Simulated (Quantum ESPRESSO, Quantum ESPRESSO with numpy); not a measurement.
Computed results, one entry a study.

```cif
data_cdbr2
_symmetry_space_group_name_H-M 'R-3m:H'
_symmetry_Int_Tables_number 166
_cell_length_a 3.9172
_cell_length_b 3.9172
_cell_length_c 18.2843
_cell_angle_alpha 90.000
_cell_angle_beta 90.000
_cell_angle_gamma 120.000
_cell_volume 242.97
loop_
_atom_site_label
_atom_site_type_symbol
_atom_site_symmetry_multiplicity
_atom_site_Wyckoff_symbol
_atom_site_fract_x
_atom_site_fract_y
_atom_site_fract_z
_atom_site_occupancy
Cd1 Cd 3 a 0.00000 0.00000 0.00000 1
Br1 Br 6 c 0.33333 0.66667 0.91541 1
_calc_subject 'CdBr2: polar coupling, polarons and model mobilities'
_calc_method 'DFT LDA, scalar-relativistic, plane waves, GBRV ultrasoft pseudopotentials'
_calc_program 'Quantum ESPRESSO 7.5 and Quantum ESPRESSO with numpy post-processing'
_calc_settings_of_one_run 'cutoff 40 Ry, 6×6×6 k-mesh, fixed occupations, acoustic sum rule “simple”, q direction (0, 0, 1)'
_calc_notes 'The database entry behind the starting cell has ideal inner coordinates that were not refined. The continuum model cannot tell whether a carrier traps itself on a few atoms, as holes do in many halides and oxides. Two models stand side by side: the polaron model dresses the carrier and counts polar modes alone, while the relaxation-time model keeps the bare mass and adds acoustic and impurity scattering, so their mobilities need not agree. Hellwarth’s formula also reads low where kT is well under the phonon energy, by about 3kT/2ħω. These are closed-form models on parabolic, isotropic bands, good for trends. They leave out intervalley, optical deformation and piezoelectric scattering, so where polar coupling is weak the mobilities can be several times too high, for holes up to ten times. Semilocal functionals usually give gaps that are too small, and light masses that are too light along with them. Spin–orbit coupling is left out, which can shift and split bands of the heavier elements.'
_calc_electron_polaron 'α = 1.17, binding 26.1 meV, Hellwarth mobility (polar modes) 119 cm²/Vs at 300 K'
_calc_hole_polaron 'α = 3.52, binding 81.4 meV, Hellwarth mobility (polar modes) 5.66 cm²/Vs at 300 K'
_calc_electron_mobility_model_300_k_1e17_cm_minus3 '142 cm²/Vs'
_calc_electron_hydrogenic_level '47.2 meV, effective-mass donor or acceptor, conductivity mass and static constant'
_calc_electron_bohr_radius '18.8 Å'
```

Measured cost of this study's runs, whether or not they are used above (LDA, CdBr2, 3 atoms, cutoff 40 Ry), on shared hosts:

| program | run | k-mesh | dense mesh | hardware | runs | wall time |
| --- | --- | --- | --- | --- | --- | --- |
| Quantum ESPRESSO's pw.x | SCF | 6×6×6 | – | 4 MPI ranks of Arm Neoverse V1 | 2 | 19 s each |
| Quantum ESPRESSO's pw.x | cell relaxation | 6×6×6 | – | 4 MPI ranks of Arm Neoverse V1 | 1 | 4.3 min |
| Quantum ESPRESSO's pw.x | states at fixed density | 12×12×12 | 12×12×12 | 4 MPI ranks of Arm Neoverse V1 | 1 | 90 s |
| Quantum ESPRESSO's pw.x | bands at fixed density | – | – | 4 MPI ranks of Arm Neoverse V1 | 10 | 3.6 to 97 s each |
| Quantum ESPRESSO's pw.x | relaxation of atoms | 6×6×6 | – | 4 MPI ranks of Arm Neoverse V1 | 6 | 57 s to 2.8 min each |
| Quantum ESPRESSO's ph.x | phonons by linear response | 6×6×6 | – | 4 MPI ranks of Arm Neoverse V1 | 1 | 7.7 min |
| Quantum ESPRESSO's dynmat.x | zone-centre modes, IR and Raman | 6×6×6 | – | 1 thread of Arm Neoverse V1 | 3 | 0.47 to 0.48 s each |

Each time is that of one step. Some steps read the files of earlier runs, which need not all be listed here.

[Launcher and loader lines and one remark on files are left out of these logs.]

[Logs are printed without paths, hosts, clocks, repeated set-up lines and the standing remarks that a program may print on its own settings, such as how far it seeks lower states.]

[Hosts, paths, dates, database ids (printed as entryN), source tags and the programs' standing remarks are cut or masked in the printed files.]
